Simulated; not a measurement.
# KBr (Fm-3m): P_Br, q = −2

Aim: the structure, spin and electronic states of P_Br in KBr (Fm-3m) with charge −2. The model is a cell of 64 host atoms with 1 Br taken out and 1 P put in.

Method: plane-wave PAW DFT, PBE; relaxation and single points of a defect supercell at fixed charge in a uniform background.

### Step 1. The starting structure

The cell holds 64 atoms: 32 K, 31 Br and 1 P. Cell: a = 13.402 Å, b = 13.402 Å, c = 13.402 Å, α = 90.0°, β = 90.0°, γ = 90.0°. It derives from KBr (space group Fm-3m). Nearest the centre at fractional (0.250, 0.500, 0.500): P31 at 0.00 Å, K28 at 3.35 Å, K27 at 3.35 Å, K12 at 3.35 Å, K19 at 3.35 Å, K25 at 3.35 Å, K57 at 3.35 Å, Br24 at 4.74 Å. The cell carries charge −2.

As a file:

```xyz
64
Lattice="13.4017 0.0000 0.0000 0.0000 13.4017 0.0000 0.0000 0.0000 13.4017" Properties=species:S:1:pos:R:3 pbc="T T T"
K     0.0000    0.0000    0.0000
K     0.0000    3.3504    3.3504
K     3.3504    0.0000    3.3504
K     3.3504    3.3504    0.0000
Br    0.0000    0.0000    3.3504
Br    0.0000    3.3504    0.0000
Br    3.3504    0.0000    0.0000
Br    3.3504    3.3504    3.3504
K     0.0000    0.0000    6.7009
K     0.0000    3.3504   10.0513
K     3.3504    0.0000   10.0513
K     3.3504    3.3504    6.7009
Br    0.0000    0.0000   10.0513
Br    0.0000    3.3504    6.7009
Br    3.3504    0.0000    6.7009
Br    3.3504    3.3504   10.0513
K     0.0000    6.7009    0.0000
K     0.0000   10.0513    3.3504
K     3.3504    6.7009    3.3504
K     3.3504   10.0513    0.0000
Br    0.0000    6.7009    3.3504
Br    0.0000   10.0513    0.0000
Br    3.3504    6.7009    0.0000
Br    3.3504   10.0513    3.3504
K     0.0000    6.7009    6.7009
K     0.0000   10.0513   10.0513
K     3.3504    6.7009   10.0513
K     3.3504   10.0513    6.7009
Br    0.0000    6.7009   10.0513
Br    0.0000   10.0513    6.7009
P     3.3504    6.7009    6.7009
Br    3.3504   10.0513   10.0513
K     6.7009    0.0000    0.0000
K     6.7009    3.3504    3.3504
K    10.0513    0.0000    3.3504
K    10.0513    3.3504    0.0000
Br    6.7009    0.0000    3.3504
Br    6.7009    3.3504    0.0000
Br   10.0513    0.0000    0.0000
Br   10.0513    3.3504    3.3504
K     6.7009    0.0000    6.7009
K     6.7009    3.3504   10.0513
K    10.0513    0.0000   10.0513
K    10.0513    3.3504    6.7009
Br    6.7009    0.0000   10.0513
Br    6.7009    3.3504    6.7009
Br   10.0513    0.0000    6.7009
Br   10.0513    3.3504   10.0513
K     6.7009    6.7009    0.0000
K     6.7009   10.0513    3.3504
K    10.0513    6.7009    3.3504
K    10.0513   10.0513    0.0000
Br    6.7009    6.7009    3.3504
Br    6.7009   10.0513    0.0000
Br   10.0513    6.7009    0.0000
Br   10.0513   10.0513    3.3504
K     6.7009    6.7009    6.7009
K     6.7009   10.0513   10.0513
K    10.0513    6.7009   10.0513
K    10.0513   10.0513    6.7009
Br    6.7009    6.7009   10.0513
Br    6.7009   10.0513    6.7009
Br   10.0513    6.7009    6.7009
Br   10.0513   10.0513   10.0513
```

The host's dielectric constants go in as inputs: 2.50 for the electrons alone, 5.66 with the ions, from a response run on this crystal (DFPT, PBE) at that run's own cell.

The cell's shortest repeat is 13.4 Å.

Spin is on, and the cell's moment is fixed at 2 μB.

### Step 2. Relaxation, PBE

Random displacements of about 0.03 Å break the site symmetry at the start, so that the relaxation can reach a distorted minimum if there is one. Forces are taken at the zone centre alone. The cell holds 2 electrons more than the neutral one, with a uniform background that keeps it neutral on the whole. The moment is locked at 2 μB to get this spin state; other moments, where tried, are runs of their own.

Contents of qm2_M2.relax_smeared/input.yaml:

```yaml
crystal:
  lattice:
    - [6.70085131, 0.0, 0.0]
    - [0.0, 6.70085131, 0.0]
    - [0.0, 0.0, 6.70085131]
  atoms:
    - { symbol: K, position: [0.0, 0.0, 0.0] }
    - { symbol: K, position: [0.0, 0.5, 0.5] }
    - { symbol: K, position: [0.5, 0.0, 0.5] }
    - { symbol: K, position: [0.5, 0.5, 0.0] }
    - { symbol: Br, position: [0.0, 0.0, 0.5] }
    - { symbol: Br, position: [0.0, 0.5, 0.0] }
    - { symbol: Br, position: [0.5, 0.0, 0.0] }
    - { symbol: Br, position: [0.5, 0.5, 0.5] }
  supercell: [2, 2, 2]
  defects: [{ substitution: { at: 30, symbol: P } }]
total_charge: -2
basis:
  ecutwfc: 420
  xc_grid: 2
hamiltonian:
  xc: pbe
  pseudopotentials: { kind: paw, paw: { folder: soft_1 } }
kpoints:
  mp_grid: { grid: [1, 1, 1] }
magnetization:
  spin_polarized: true
  initial_magnetization: 2
  spin_locking: { lock_magnetization: hard }
scf:
  occupations: { method: fermi_dirac, width: 0.01 }
  max_iter: 100
output:
  forces: true
  charged_corrections: { epsilon: 2.5, static_epsilon: 5.66 }
relax:
  f_tol: 0.008
  max_steps: 80
  random_displacement: { amplitude: 0.03, seed: 6 }
checkpoint:
  write: "../qm2_M2.relax_smeared.run"
  compress: false
  write_wavefunctions: true
  write_every: 100000
```

Launch:

```bash
dft run input.yaml --threads 4 --pin off --max-ram 7536MiB --backend cpu --events-out ev --progress --plain --runs-dir out
```

Numbers of over 12 decimals in the logs are rounded to 6 here.

What it wrote:

```text
[... repeated set-up lines and file paths are left out, and long positions are rounded to six places ...]
Engine: dft, aarch64-unknown-linux-gnu
Pseudopotentials: kind: paw
Pseudopotential: K, paw, valence charge 9, recommended cutoff 420 eV (normal), soft_1/K.paw
Pseudopotential: Br, paw, valence charge 7, recommended cutoff 420 eV (normal), soft_1/Br.paw
Pseudopotential: P, paw, valence charge 5, recommended cutoff 420 eV (normal), soft_1/P.paw
Functional definition: PBE
  parameter kappa = 0.804
  parameter beta = 0.066725
  exchange = pbe_x(kappa = kappa, mu = beta*pi^2/3)
  correlation = pbe_c(beta = beta)
Crystal: 64 atoms, lattice volume = 2407.021 Å³
Basis set: ecut = 420 eV, 47089 PW (Γ), exchange–correlation on 180×180×180 points (8 copies of the dense FFT grid, shifted against one another)
Bands: 321, of which v1, the nominal top of the filled ones, is band 256 counted from 1 (255 counted from 0)
Symmetry: 1 space group operations
k-points: 1
Non-local potential: K, projectors of the file, l = 0: 3, l = 1: 2, l = 2: 2
Non-local potential: Br, projectors of the file, l = 0: 2, l = 1: 2, l = 2: 2
Non-local potential: P, projectors of the file, l = 0: 2, l = 1: 2, l = 2: 1
PAW form: soft (Blöchl's): semilocal exchange-correlation on the pseudo side does not see the compensation charge
PAW one-centre angular grid: K, 110 points (default); XC on 64 Gauss nodes
PAW one-centre angular grid: Br, 110 points (default); XC on 64 Gauss nodes
PAW one-centre angular grid: P, 110 points (default); XC on 64 Gauss nodes
Initial density: superposition of atomic densities (chi_scale 0.1, normalization cell, long waves kept (reshape's long-wave potential 0.28 eV rms))
Starting moments: Σ|m| = 2 μB on 64 of 64 sites
Initial wavefunctions: pseudopotential atomic-orbital guess
Functional: x = pbe(κ = 0.804, μ = 0.219515), c = pbe(β = 0.066725)
SCF iter   1: F=—  HF=-136369.558461 eV  |F-HF|=—  |Δ(HF+E_count)|=         —  Δρ=1.85e-2 (↑1.74e-2 ↓1.85e-2)  dr2=8.30e1  dr2_m=1.97e-2  M=2.000 μB ∫|m|=2.004 μB  β_m=0.30  ethr=3.10e-3  ⟨swp⟩=8.0  Hψ=2910  notcnv=0  defer=52
preconditioner: auto → Resta (q_TF=auto, 2.108 Å⁻¹)  ε∞=3.9  [insulator: Δε(μ)=2.929 eV  Ē_g=6.168 eV  σ=0.010 eV  W_gap=0.63  n_scr=388 (ndim 8)  ℏωp=10.5 eV  f_vac=0.000  D(μ)=66.29/eV (n_scr^D=460)  ε∞_Penn≈3.9]
spin=Collinear: Resta preconditioning applied to the charge; magnetization (m = ρ↑ − ρ↓) channel mixes plain (no charge-response kernel on spin).
SCF iter   2: F=—  HF=-136352.057714 eV  |F-HF|=—  |Δ(HF+E_count)|=    1.75e1  Δρ=1.03e-2 (↑1.03e-2 ↓1.03e-2)  dr2=2.36e1  dr2_m=7.72e-2  M=2.000 μB ∫|m|=2.001 μB  β_m=0.47  ethr=3.10e-3  ⟨swp⟩=4.0  Hψ=1232  notcnv=0  defer=116
SCF iter   3: F=—  HF=-136343.792225 eV  |F-HF|=—  |Δ(HF+E_count)|=    8.27e0  Δρ=3.53e-3 (↑3.16e-3 ↓3.53e-3)  dr2=3.31e0  dr2_m=1.96e-2  M=2.000 μB ∫|m|=2.016 μB  β_m=0.55  ethr=3.10e-3  ⟨swp⟩=3.0  Hψ=1156  notcnv=0  defer=114
SCF iter   4: F=—  HF=-136342.946309 eV  |F-HF|=—  |Δ(HF+E_count)|=   8.46e-1  Δρ=2.51e-3 (↑1.79e-3 ↓2.51e-3)  dr2=8.44e-1  dr2_m=1.89e-2  M=2.000 μB ∫|m|=2.053 μB  β_m=0.78  ethr=6.47e-4  ⟨swp⟩=3.0  Hψ=1047  notcnv=0  defer=114
SCF iter   5: F=—  HF=-136342.924600 eV  |F-HF|=—  |Δ(HF+E_count)|=   2.17e-2  Δρ=7.26e-4 (↑5.05e-4 ↓7.26e-4)  dr2=3.78e-2  dr2_m=1.00e-3  M=2.000 μB ∫|m|=2.116 μB  β_m=0.77  ethr=1.65e-4  ⟨swp⟩=3.0  Hψ=1090  notcnv=0  defer=114
SCF iter   6: F=—  HF=-136342.936964 eV  |F-HF|=—  |Δ(HF+E_count)|=   1.24e-2  Δρ=2.87e-4 (↑1.99e-4 ↓2.87e-4)  dr2=7.04e-3  dr2_m=2.01e-4  M=2.000 μB ∫|m|=2.103 μB  β_m=0.89  ethr=7.38e-6  ⟨swp⟩=3.0  Hψ=957  notcnv=0  defer=114
SCF iter   7: F=—  HF=-136342.944085 eV  |F-HF|=—  |Δ(HF+E_count)|=   7.12e-3  Δρ=4.79e-5 (↑4.73e-5 ↓4.79e-5)  dr2=2.85e-4  dr2_m=9.46e-6  M=2.000 μB ∫|m|=2.094 μB  β_m=0.94  ethr=1.37e-6  ⟨swp⟩=3.0  Hψ=868  notcnv=0  defer=114
SCF iter   8: F=—  HF=-136342.944761 eV  |F-HF|=—  |Δ(HF+E_count)|=   6.76e-4  Δρ=3.18e-5 (↑1.59e-5 ↓3.18e-5)  dr2=5.79e-5  dr2_m=5.33e-6  M=2.000 μB ∫|m|=2.093 μB  β_m=0.97  ethr=5.57e-8  ⟨swp⟩=3.0  Hψ=1083  notcnv=0  defer=114
SCF iter   9: F=—  HF=-136342.944814 eV  |F-HF|=—  |Δ(HF+E_count)|=   5.35e-5  Δρ=2.64e-5 (↑6.15e-6 ↓2.64e-5)  dr2=2.63e-5  dr2_m=4.84e-6  M=2.000 μB ∫|m|=2.093 μB  β_m=0.99  ethr=1.13e-8  ⟨swp⟩=3.0  Hψ=1007  notcnv=0  defer=114
SCF iter  10: F=—  HF=-136342.944839 eV  |F-HF|=—  |Δ(HF+E_count)|=   2.50e-5  Δρ=2.43e-5 (↑4.75e-6 ↓2.43e-5)  dr2=2.18e-5  dr2_m=4.11e-6  M=2.000 μB ∫|m|=2.093 μB  β_m=0.99  ethr=5.15e-9  ⟨swp⟩=3.0  Hψ=951  notcnv=0  defer=114
SCF iter  11: F=—  HF=-136342.944884 eV  |F-HF|=—  |Δ(HF+E_count)|=   4.52e-5  Δρ=2.14e-5 (↑4.64e-6 ↓2.14e-5)  dr2=1.73e-5  dr2_m=3.18e-6  M=2.000 μB ∫|m|=2.093 μB  β_m=1.00  ethr=4.26e-9  ⟨swp⟩=3.5  Hψ=1280  notcnv=0  defer=114
SCF iter  12: F=—  HF=-136342.944968 eV  |F-HF|=—  |Δ(HF+E_count)|=   8.40e-5  Δρ=1.57e-5 (↑3.91e-6 ↓1.57e-5)  dr2=1.06e-5  dr2_m=1.70e-6  M=2.000 μB ∫|m|=2.093 μB  β_m=0.98  ethr=3.38e-9  ⟨swp⟩=4.0  Hψ=1393  notcnv=0  defer=114
SCF iter  13: F=—  HF=-136342.945017 eV  |F-HF|=—  |Δ(HF+E_count)|=   4.87e-5  Δρ=1.33e-5 (↑3.02e-6 ↓1.33e-5)  dr2=7.99e-6  dr2_m=1.17e-6  M=2.000 μB ∫|m|=2.093 μB  β_m=1.00  ethr=2.07e-9  ⟨swp⟩=4.5  Hψ=1412  notcnv=0  defer=114
SCF iter  14: F=—  HF=-136342.945027 eV  |F-HF|=—  |Δ(HF+E_count)|=   1.04e-5  Δρ=6.86e-6 (↑3.00e-6 ↓6.86e-6)  dr2=2.28e-6  dr2_m=2.62e-7  M=2.000 μB ∫|m|=2.093 μB  β_m=1.00  ethr=1.56e-9  ⟨swp⟩=3.5  Hψ=1280  notcnv=0  defer=114
SCF iter  15: F=—  HF=-136342.945034 eV  |F-HF|=—  |Δ(HF+E_count)|=   6.52e-6  Δρ=8.17e-6 (↑1.22e-6 ↓8.17e-6)  dr2=2.54e-6  dr2_m=4.17e-7  M=2.000 μB ∫|m|=2.093 μB  β_m=1.00  ethr=3.13e-10  ⟨swp⟩=6.0  Hψ=2155  notcnv=0
SCF iter  16: F=—  HF=-136342.945035 eV  |F-HF|=—  |Δ(HF+E_count)|=   1.11e-6  Δρ=9.79e-6 (↑9.77e-7 ↓9.79e-6)  dr2=3.46e-6  dr2_m=5.36e-7  M=2.000 μB ∫|m|=2.093 μB  β_m=1.00  ethr=4.46e-10  ⟨swp⟩=3.5  Hψ=1279  notcnv=0  defer=114
SCF iter  17: F=—  HF=-136342.945037 eV  |F-HF|=—  |Δ(HF+E_count)|=   1.47e-6  Δρ=6.65e-6 (↑1.92e-6 ↓6.65e-6)  dr2=1.94e-6  dr2_m=2.38e-7  M=2.000 μB ∫|m|=2.093 μB  β_m=1.00  ethr=4.46e-10  ⟨swp⟩=3.0  Hψ=1176  notcnv=0  defer=114
SCF iter  18: F=—  HF=-136342.945039 eV  |F-HF|=—  |Δ(HF+E_count)|=   2.42e-6  Δρ=6.49e-6 (↑1.87e-6 ↓6.49e-6)  dr2=1.88e-6  dr2_m=2.13e-7  M=2.000 μB ∫|m|=2.093 μB  β_m=0.94  ethr=3.13e-10  ⟨swp⟩=5.0  Hψ=1927  notcnv=0
SCF iter  19: F=—  HF=-136342.945040 eV  |F-HF|=—  |Δ(HF+E_count)|=   1.41e-6  Δρ=4.69e-6 (↑1.18e-6 ↓4.69e-6)  dr2=9.73e-7  dr2_m=1.13e-7  M=2.000 μB ∫|m|=2.093 μB  β_m=0.87  ethr=3.13e-10  ⟨swp⟩=2.0  Hψ=2276  notcnv=0
[...]
[... the SCF cycles and remarks between the steps are left out from here to the last step ...]
relax step   2: F+E_penalty+E_count = -136343.24735978 eV  Δ(F+E_penalty+E_count) = -3.023e-1 eV  max|allowed force component| = 1.018e-1 eV/Å  Δτ_max = 0.1352 Å  (9 SCF iters, dr2 threshold 8.91e-6 eV, accepted)
relax step   3: F+E_penalty+E_count = -136343.27446089 eV  Δ(F+E_penalty+E_count) = -2.710e-2 eV  max|allowed force component| = 1.649e-2 eV/Å  Δτ_max = 0.0462 Å  (9 SCF iters, dr2 threshold 6.47e-7 eV, accepted)
SCF iter   1: F=—  HF=-136343.275792 eV  |F-HF|=—  |Δ(HF+E_count)|=         —  Δρ=8.92e-5 (↑8.14e-5 ↓8.92e-5)  dr2=1.02e-3  dr2_m=1.88e-6  M=2.000 μB ∫|m|=2.090 μB  β_m=0.30  ethr=3.45e-6  ⟨swp⟩=5.5  Hψ=1484  notcnv=0  defer=114
SCF iter   2: F=—  HF=-136343.275585 eV  |F-HF|=—  |Δ(HF+E_count)|=   2.07e-4  Δρ=5.76e-5 (↑5.19e-5 ↓5.76e-5)  dr2=4.47e-4  dr2_m=1.28e-6  M=2.000 μB ∫|m|=2.090 μB  β_m=0.58  ethr=1.99e-7  ⟨swp⟩=1.0  Hψ=740  notcnv=0  defer=114
SCF iter   3: F=—  HF=-136343.275451 eV  |F-HF|=—  |Δ(HF+E_count)|=   1.34e-4  Δρ=1.62e-5 (↑1.47e-5 ↓1.62e-5)  dr2=1.38e-5  dr2_m=6.10e-7  M=2.000 μB ∫|m|=2.090 μB  β_m=0.79  ethr=8.74e-8  ⟨swp⟩=2.0  Hψ=914  notcnv=0  defer=114
SCF iter   4: F=—  HF=-136343.275744 eV  |F-HF|=—  |Δ(HF+E_count)|=   2.93e-4  Δρ=9.65e-6 (↑5.82e-6 ↓9.65e-6)  dr2=7.23e-6  dr2_m=4.28e-7  M=2.000 μB ∫|m|=2.090 μB  β_m=0.84  ethr=2.70e-9  ⟨swp⟩=3.0  Hψ=1139  notcnv=0  defer=114
SCF iter   5: F=—  HF=-136343.275744 eV  |F-HF|=—  |Δ(HF+E_count)|=   3.04e-7  Δρ=6.68e-6 (↑1.62e-6 ↓6.68e-6)  dr2=1.55e-6  dr2_m=3.22e-7  M=2.000 μB ∫|m|=2.090 μB  β_m=0.92  ethr=1.41e-9  ⟨swp⟩=2.5  Hψ=1010  notcnv=0  defer=114
SCF iter   6: F=—  HF=-136343.275747 eV  |F-HF|=—  |Δ(HF+E_count)|=   2.45e-6  Δρ=4.58e-6 (↑1.95e-6 ↓4.58e-6)  dr2=1.08e-6  dr2_m=1.38e-7  M=2.000 μB ∫|m|=2.090 μB  β_m=0.96  ethr=3.03e-10  ⟨swp⟩=3.5  Hψ=1183  notcnv=0  defer=114
SCF iter   7: F=—  HF=-136343.275748 eV  |F-HF|=—  |Δ(HF+E_count)|=   1.40e-6  Δρ=1.84e-6 (↑9.83e-7 ↓1.84e-6)  dr2=1.82e-7  dr2_m=1.81e-8  M=2.000 μB ∫|m|=2.090 μB  β_m=0.93  ethr=2.12e-10  ⟨swp⟩=3.5  Hψ=1293  notcnv=0  defer=114
iter 8 did not close the SCF: its close was put off for a magnetic moment that had not settled (scf_convergence_deferred on its scf_iter line)
SCF iter   8: F=-136343.275748 eV  HF=-136343.275748 eV  |F-HF|=8.32e-9  |Δ(HF+E_count)|=   2.02e-7  Δρ=3.95e-7 (↑2.57e-7 ↓3.95e-7)  dr2=1.09e-8  dr2_m=6.39e-10  M=2.000 μB ∫|m|=2.090 μB  β_m=0.96  ethr=1.25e-11  ⟨swp⟩=5.5  Hψ=2049  notcnv=0
SCF iter   9: F=-136343.275748 eV  HF=-136343.275748 eV  |F-HF|=9.31e-10  |Δ(HF+E_count)|=   1.68e-8  Δρ=8.07e-8 (↑6.50e-8 ↓8.07e-8)  dr2=6.48e-10  dr2_m=2.35e-11  M=2.000 μB ∫|m|=2.090 μB  ethr=2.12e-12  ⟨swp⟩=1.5  Hψ=1944  notcnv=0
SCF 4 converged in 9 iterations: F = -136343.275748 eV  dr2 = 6.48e-10
relax step   4: F+E_penalty+E_count = -136343.27574815 eV  Δ(F+E_penalty+E_count) = -1.287e-3 eV  max|allowed force component| = 7.637e-3 eV/Å  Δτ_max = 0.0070 Å  (9 SCF iters, accepted)
NSCF: frozen V_eff on 1 k-points
the band table was solved once a step of the walk had ended and its energy, with any forces and stress, was formed, with the checks that follow a solve (2821 applications of the Hamiltonian). They found nothing against the state; [...]
SCF converged after 9 iterations
Stability checked in part: among states of this total moment the steps that led to this state did not find it unstable. No probe was made; neither looks for a lower state of another moment (fixed_total_moment; see scf.lower_state_search)
Magnetization: 2.0000 μB (257.0000 up, 255.0000 down)
Absolute magnetization: 2.0931 μB (∫|ρ↑−ρ↓|, with the PAW one-centre terms)
Spin contamination: 0.0058 ħ² per cell (⟨S²⟩ above its minimum at these occupations)
Per-site moments (μB) at R_I (Å): [(0.00577208, 1.377223), (0.0052144, 1.373876), (0.00464988, 1.356789), [... 61 left out ...]
Free energy (F): -136343.275748 eV
Harris-Foulkes:  -136343.275748 eV  (|F-HF|=9.31e-10)
Internal energy: -136343.275748 eV  (E = F + TS)
E sigma→0 (E₀):  -136343.275748 eV
Fermi energy:    4.638084 (↑ 5.700396, ↓ 4.076650) eV
--- Per-component energies (eV) ---
  E_band       = -4426.291167
  E_kinetic    = 12333.635758
  E_local      = -26708.864177  (includes V_loc(G=0)·N_el)
  E_nonlocal   = 2032.741816
  E_hartree    = 8896.591218
  E_xc         = -10546.197848
  E_vxc        = -8772.577064  (∫ρ·V_xc dr)
  E_paw        = -97306.191983  (= ΣΔE_a)
  E_vpaw       = -1104.409745  (= ΣTr[D̂ρ^β])
  E_aug_tail   = -0.000188  (compensation charges beyond the density's cutoff)
  E_ewald      = -25044.990344
  E_smearing   = -0.000000  (= −TS)
  E_closure    = -0.000000  (closes the sum)
  E_deformation_potential = -17.911840  (in the stress; not in F)
  Σ components = -136343.275748   (vs F -136343.275748, Δ=0.00e0)
--- Forces (eV/Å), atoms counted from 1 ---
  atom   1  K      0.00245304    -0.00191816     0.00034644
  atom   2  K     -0.00236560    -0.00439245    -0.00278288
  [... 9 atoms left out ...]
  atom  12  K     -0.00264261    -0.00115850    -0.00023302
  [... 1 atom left out ...]
  atom  14  Br     0.00336071     0.00382292     0.00062393
  [... 4 atoms left out ...]
  atom  19  K      0.00024628    -0.00441462    -0.00763677
  [... 4 atoms left out ...]
  atom  24  Br    -0.00204160     0.00049321     0.00388700
  atom  25  K     -0.00123973    -0.00292134    -0.00023006
  [... 1 atom left out ...]
  atom  27  K     -0.00098085     0.00007881     0.00280451
  atom  28  K      0.00309673     0.00059201    -0.00270088
  [... 1 atom left out ...]
  atom  30  Br    -0.00196090    -0.00023434     0.00023762
  atom  31  P     -0.00006313     0.00228553     0.00207713
  [... 25 atoms left out ...]
  atom  57  K      0.00480409    -0.00242603    -0.00054867
  [... 7 atoms left out ...]
  max |Σ_I F_I| component: 1.10e-5 eV/Å
--- Charged-cell corrections in eV (Makov–Payne, q = -2.000 e, ε = 5.660) ---
  F (periodic)     = -136343.275748  (uncorrected; the corrections below are reported, never added to it)
  E_corr1          = +1.077235  (monopole, q²α_M/2εL)
  F Makov-Payne    = -136342.198514  (F + E_corr1; no measured alignment; for a localised charge, not one spread in a band: unchecked)
  no potential alignment in this run, which stands beside a crystal: run the host's input off dft write-host-input, and read the two finished runs by dft place-levels (neither reads a slab, a wire or a sheet, whose cell leaves a vacuum)
--- Band table (eV) ---
  k-point 0 ↑: bands = ["-27.2450", "-27.2439", "-27.2436", "-27.2429", [... 313 left out ...] "8.3002", "8.7208", "8.7638", "8.7729"]
  k-point 0 ↓: bands = ["-27.2419", "-27.2408", "-27.2404", "-27.2398", [... 313 left out ...] "8.3409", "8.7407", "8.7843", "8.7847"]
--- Relaxed structure (4 steps of the walk, 4 accepted, 0 SCFs on fresh bases) ---
  F+E_penalty+E_count = -136343.27574815 eV   max|allowed force component| = 7.637e-3 eV/Å
  atoms:
    - { symbol: K, position: [0.000830, -0.000128, -0.000674] }
    - { symbol: K, position: [0.000852, 0.251691, 0.251217] }
    [... 9 atoms left out ...]
    - { symbol: K, position: [0.246443, 0.261404, 0.503724] }
    [... 1 atom left out ...]
    - { symbol: Br, position: [-0.006503, 0.243103, 0.499579] }
    [... 4 atoms left out ...]
    - { symbol: K, position: [0.246067, 0.504361, 0.261488] }
    [... 4 atoms left out ...]
    - { symbol: Br, position: [0.250301, 0.756705, 0.242751] }
    - { symbol: K, position: [0.011815, 0.496091, 0.495442] }
    [... 1 atom left out ...]
    - { symbol: K, position: [0.254587, 0.495871, 0.737999] }
    - { symbol: K, position: [0.254114, 0.738518, 0.495774] }
    [... 1 atom left out ...]
    - { symbol: Br, position: [-0.000939, 0.751354, 0.498916] }
    - { symbol: P, position: [0.250227, 0.499890, 0.499643] }
    [... 25 atoms left out ...]
    - { symbol: K, position: [0.488579, 0.504160, 0.503909] }
    [... 7 atoms left out ...]
```

Wall time 3 min (4 threads of Arm Neoverse V2, shared host); peak memory 4.1 GiB; 12 min of CPU time.

Relaxation path:

```
step  energy less that of the first step (eV)  largest force component (eV/Å)
   1                                   0.0000                          0.3777
   2                                  -0.3023                          0.1018
   3                                  -0.3294                          0.0165
   4                                  -0.3307                          0.0076
```

The atoms that moved most (Å, from the sites as typed, ahead of the random displacement, the mean shift of all atoms taken out):

```
atom      dx      dy      dz  length
 K19  -0.057   0.058   0.159   0.178
 K57  -0.157   0.056   0.057   0.176
 K27   0.057  -0.055  -0.156   0.175
 K25   0.154  -0.052  -0.056   0.172
 K12  -0.052   0.153   0.055   0.170
 K28   0.051  -0.154  -0.052   0.170
Br21  -0.092  -0.001  -0.094   0.131
Br14  -0.091  -0.092  -0.001   0.130
```

The largest force component ends at 0.0076 eV/Å, within the tolerance of 0.008 eV/Å. The energy fell by 0.33 eV, counted from the randomly displaced start.

Neighbours of P31 at the end:

```csv
atom,distance (Å)
K19,3.193
K57,3.195
K27,3.195
K25,3.196
K12,3.197
K28,3.199
Br29,4.759
Br53,4.759
Br30,4.763
Br32,4.765
Br8,4.765
Br46,4.765
```

(Part 1 of 2 ends here.)

[Logs are printed without paths, hosts, clocks, repeated set-up lines and the standing remarks that a program may print on its own settings, such as how far it seeks lower states.]

[Hosts, paths, dates, database ids (printed as entryN), source tags and the programs' standing remarks are cut or masked in the printed files.]

[A defect's name tells the site on which it was built; relaxed atoms can leave that site.]

[For some hosts the program warned that the k-mesh of the response run may be too coarse for force constants and the static dielectric constant; such warnings are not shown here.]
